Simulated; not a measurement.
## Cost against accuracy in the optics of LiF (Griceite)

Settings are changed, step by step, from a base run on LiF (Griceite).

Main program and level: unnamed code; DFT, PBE, plane-wave PAW, default files, scalar-relativistic, independent-particle optical response without local fields.

Report form: the programs' logs are mostly left out.

## Step 1: Starting point

The structure is cubic, space group Fm-3m (No. 225). The conventional cell has a = 4.028 Å, b = 4.028 Å, c = 4.028 Å, α = 90.00°, β = 90.00°, γ = 90.00°. Nearest to F lie 6 Li at 2.01 Å. Li has 6 F at 2.01 Å nearest. Farther neighbours and most contacts between anions are not listed.

## Step 2: Spectrum

The spectrum is a sum over vertical transitions between filled and empty bands at the fixed density, so many empty bands are needed.

File input.yaml:

```yaml
crystal:
  lattice:
    - [0.0, 2.014, 2.014]
    - [2.014, 0.0, 2.014]
    - [2.014, 2.014, 0.0]
  atoms:
    - { symbol: F, position: [0.5, 0.5, 0.5] }
    - { symbol: Li, position: [0.0, 0.0, 0.0] }
kpoints:
  mp_grid: { grid: [10, 10, 10] }
scf:
  occupations: { method: fixed }
hamiltonian:
  xc: pbe
  pseudopotentials: { kind: paw }
output:
  optics:
    e_range: [0, 14]
    de: 0.05
    sigma: 0.1
    nscf_kmesh: { grid: [10, 10, 10] }
    bands: { spectra_wanted_up_to: 14 }
```

Started as:

```
dft run input.yaml --threads 4 --pin off --max-ram 8192MiB --backend cpu --events-out ev --progress --plain --runs-dir out
```

The job ended after 1.9 s (4 threads of Intel Xeon Platinum 8488C (Sapphire Rapids), shared host; peak memory 0.59 GiB).

This step gave:

```
electronic dielectric constant ε∞, mean over x, y and z (by symmetry where fewer were run) : 2.087
absorption onset, first axis (α over 10⁴ cm⁻¹, or the direct gap if that lies higher)      : 9.089 eV
main peak of Im epsilon, first axis                                                        : 11.15 eV
least direct gap on the mesh                                                               : 9.089 eV
bands summed                                                                               : 11
spectra valid up to                                                                        : 24.05 eV
program's estimate of the k-sum error in Im epsilon                                        : 0.13 %
electrons in the f-sum                                                                     : 3.981
```

The Im ε, any direction by photon energy; read off at these points:

photon energy (eV), Im ε, any direction and a bar:
```
     8.50       0.00 
     9.00       0.01 
     9.50       0.52 #####
    10.00       0.81 ########
    10.50       1.15 ############
    11.00       2.39 #########################
    11.15       2.90 ##############################
    11.50       2.59 ###########################
    12.00       2.16 ######################
    12.50       1.79 ###################
    13.00       1.48 ###############
    13.50       1.25 #############
    14.00       1.01 ##########
```

The Im ε, any direction has its highest peak at 11.2 eV. 

## Step 3: Scissors of 0.4 eV

The gap is opened by hand; the transitions move up and the static response falls.

input.yaml: that of step 2 with these lines changed.

```diff
@@ -20,2 +20,3 @@
     sigma: 0.1
+    scissors: 0.4
     nscf_kmesh: { grid: [10, 10, 10] }
```

Run time: 1.8 s. Hardware: 4 threads; peak memory 0.58 GiB.

Numbers from this step:

* electronic dielectric constant ε∞, mean over x, y and z (by symmetry where fewer were run): 2.061
* absorption onset, first axis (α over 10⁴ cm⁻¹, or the direct gap if that lies higher): 9.489 eV
* main peak of Im epsilon, first axis: 11.55 eV
* least direct gap on the mesh: 9.489 eV
* spectra valid up to: 24.45 eV

The runs together. Im ε against photon energy; read off at these points:

```csv
photon energy (eV),base run,scissors of 0.4 eV
8.50,0,0
9.00,0.0138,0
9.50,0.518,0.103
10.00,0.812,0.582
10.50,1.15,0.871
11.00,2.39,1.25
11.15,2.90,1.44
11.50,2.59,2.86
12.00,2.16,2.50
12.50,1.79,2.08
13.00,1.48,1.73
13.50,1.25,1.43
14.00,1.01,1.20
```

ε∞ goes from 2.09 to 2.06, the least direct gap goes from 9.09 to 9.49 eV, the onset goes from 9.09 to 9.49 eV and the main peak goes from 11.2 to 11.6 eV, at about the same cost.

## Step 4: Scissors of 0.8 eV

input.yaml: that of step 3 with these lines changed.

```diff
@@ -20,3 +20,3 @@
     sigma: 0.1
-    scissors: 0.4
+    scissors: 0.8
     nscf_kmesh: { grid: [10, 10, 10] }
```

Wall time 1.8 s (4 threads); peak memory 0.59 GiB.

This step gave:

| Item | Value |
| --- | --- |
| electronic dielectric constant ε∞, mean over x, y and z (by symmetry where fewer were run) | 2.037 |
| absorption onset, first axis (α over 10⁴ cm⁻¹, or the direct gap if that lies higher) | 9.889 eV |
| main peak of Im epsilon, first axis | 11.95 eV |
| least direct gap on the mesh | 9.889 eV |
| spectra valid up to | 24.85 eV |

The runs together. Im ε against photon energy; read off at these points:

```csv
photon energy (eV),base run,scissors of 0.8 eV
8.50,0,0
9.00,0.0138,0
9.50,0.518,0
10.00,0.812,0.251
10.50,1.15,0.641
11.00,2.39,0.933
11.15,2.90,1.03
11.50,2.59,1.36
12.00,2.16,2.88
12.50,1.79,2.41
13.00,1.48,2.01
13.50,1.25,1.66
14.00,1.01,1.38
```

ε∞ goes from 2.09 to 2.04, the least direct gap goes from 9.09 to 9.89 eV, the onset goes from 9.09 to 9.89 eV and the main peak goes from 11.2 to 12.0 eV, at about the same cost.

## Step 5: Scissors of 1.2 eV

input.yaml: that of step 4 with these lines changed.

```diff
@@ -20,3 +20,3 @@
     sigma: 0.1
-    scissors: 0.8
+    scissors: 1.2
     nscf_kmesh: { grid: [10, 10, 10] }
```

Run time: 1.8 s. Hardware: 4 threads; peak memory 0.6 GiB.

Read-outs, printed or worked out from the files:

* electronic dielectric constant ε∞, mean over x, y and z (by symmetry where fewer were run): 2.014
* absorption onset, first axis (α over 10⁴ cm⁻¹, or the direct gap if that lies higher): 10.29 eV
* main peak of Im epsilon, first axis: 12.35 eV
* least direct gap on the mesh: 10.29 eV
* spectra valid up to: 25.25 eV

The runs together. Im ε against photon energy; read off at these points:

```csv
photon energy (eV),base run,scissors of 1.2 eV
8.50,0,0
9.00,0.0138,0
9.50,0.518,0
10.00,0.812,0
10.50,1.15,0.363
11.00,2.39,0.699
11.15,2.90,0.784
11.50,2.59,0.999
12.00,2.16,1.52
12.35,1.90,2.90
12.50,1.79,2.78
13.00,1.48,2.32
13.50,1.25,1.93
14.00,1.01,1.60
```

ε∞ goes from 2.09 to 2.01, the least direct gap goes from 9.09 to 10.3 eV, the onset goes from 9.09 to 10.3 eV and the main peak goes from 11.2 to 12.4 eV, at about the same cost.

## Step 6: Scissors of 1.6 eV

A scissors shift moves all empty bands up rigidly, as a cheap stand-in for the quasiparticle correction.

input.yaml: that of step 5 with these lines changed.

```diff
@@ -20,3 +20,3 @@
     sigma: 0.1
-    scissors: 1.2
+    scissors: 1.6
     nscf_kmesh: { grid: [10, 10, 10] }
```

The job ended after 1.9 s (4 threads; peak memory 0.57 GiB).

Read-outs, printed or worked out from the files:

```
electronic dielectric constant ε∞, mean over x, y and z (by symmetry where fewer were run) : 1.993
absorption onset, first axis (α over 10⁴ cm⁻¹, or the direct gap if that lies higher)      : 10.69 eV
main peak of Im epsilon, first axis                                                        : 12.75 eV
least direct gap on the mesh                                                               : 10.69 eV
bands summed                                                                               : 10
spectra valid up to                                                                        : 22.38 eV
electrons in the f-sum                                                                     : 3.676
```

The runs together. The Im ε by photon energy; read off at these points:

```csv
photon energy (eV),base run,scissors of 1.6 eV
8.50,0,0
9.00,0.0138,0
9.50,0.518,0
10.00,0.812,0
10.50,1.15,3.9e-4
11.00,2.39,0.447
11.15,2.90,0.550
11.50,2.59,0.755
12.00,2.16,1.07
12.50,1.79,1.81
12.75,1.63,2.90
13.00,1.48,2.68
13.50,1.25,2.24
14.00,1.01,1.86
```

ε∞ goes from 2.09 to 1.99, the least direct gap goes from 9.09 to 10.7 eV, the onset goes from 9.09 to 10.7 eV and the main peak goes from 11.2 to 12.8 eV, at about the same cost.

## Step 7: Scissors of 2 eV

input.yaml: that of step 6 with these lines changed.

```diff
@@ -20,3 +20,3 @@
     sigma: 0.1
-    scissors: 1.6
+    scissors: 2.0
     nscf_kmesh: { grid: [10, 10, 10] }
```

Run time: 1.8 s. Hardware: 4 threads; peak memory 0.57 GiB.

Read-outs, printed or worked out from the files:

* electronic dielectric constant ε∞, mean over x, y and z (by symmetry where fewer were run): 1.972
* absorption onset, first axis (α over 10⁴ cm⁻¹, or the direct gap if that lies higher): 11.09 eV
* main peak of Im epsilon, first axis: 13.15 eV
* least direct gap on the mesh: 11.09 eV
* spectra valid up to: 22.78 eV

The Im ε has structure finer than the step of the table below, so its rows give means over 0.5 eV, whole bins alone (the curve runs from 0 to 14 eV). Peaks (eV: height): base run 11.15: 2.90; scissors of 2 eV 13.15: 2.90.

The runs together. Im ε against photon energy; means over each step:

```csv
photon energy (eV),base run,scissors of 2 eV
8.5,0,0
9.0,0.0750,0
9.5,0.510,0
10.0,0.814,0
10.5,1.17,0
11.0,2.29,0.0750
11.5,2.59,0.510
12.0,2.16,0.814
12.5,1.80,1.17
13.0,1.49,2.29
13.5,1.25,2.59
```

ε∞ goes from 2.09 to 1.97, the least direct gap goes from 9.09 to 11.1 eV and the onset goes from 9.09 to 11.1 eV, at about the same cost.

## Step 8: The ladder

Times are for 4 threads of Intel Xeon Platinum 8488C (Sapphire Rapids), shared host. Results by setting:

```csv
no.,run,"absorption onset, first axis (α over 10⁴ cm⁻¹, or the direct gap if that lies higher) (eV)","electronic dielectric constant ε∞, mean over x, y and z (by symmetry where fewer were run)",time,memory (GiB)
1,spectrum,9.089,2.087,1.9 s,0.59
2,scissors of 0.4 eV,9.489,2.061,1.8 s,0.58
3,scissors of 0.8 eV,9.889,2.037,1.8 s,0.59
4,scissors of 1.2 eV,10.29,2.014,1.8 s,0.60
5,scissors of 1.6 eV,10.69,1.993,1.9 s,0.57
6,scissors of 2 eV,11.09,1.972,1.8 s,0.57
```

## Step 9: Summary of results

```yaml
electronic_dielectric_constant_eps_infinity_mean_over_x_y_and_z_by_symmetry_where_fewer_were_run_independent_particles: 2.09
absorption_onset_first_axis_alpha_over_1e4_cm_minus1_or_the_direct_gap_if_that_lies_higher: 9.09 eV
main_peak_of_im_epsilon_first_axis: 11.2 eV
```

**Reading.** ε∞ moves most in “scissors of 2 eV” (-6 %), “scissors of 1.6 eV” (-5 %) and “scissors of 1.2 eV” (-3 %). Lines 0.1 eV wide carry a tail of absorption under the direct gap, past the threshold already at 9.04 eV. Across the runs of step 8 the absorption onset, first axis (α over 10⁴ cm⁻¹, or the direct gap if that lies higher) runs from 9.09 eV (spectrum) to 11.1 eV (scissors of 2 eV). Excitons and phonon-assisted transitions are missing, and so are local fields; PBE gaps are as a rule too small, which pulls the onset down and ε∞ up. In the base run ε includes the program's bounded estimate of what the bands above those summed add.

[Logs are printed without paths, hosts, clocks, repeated set-up lines and the standing remarks that a program may print on its own settings, such as how far it seeks lower states.]

[Hosts, paths, dates, database ids (printed as entryN), source tags and the programs' standing remarks are cut or masked in the printed files.]
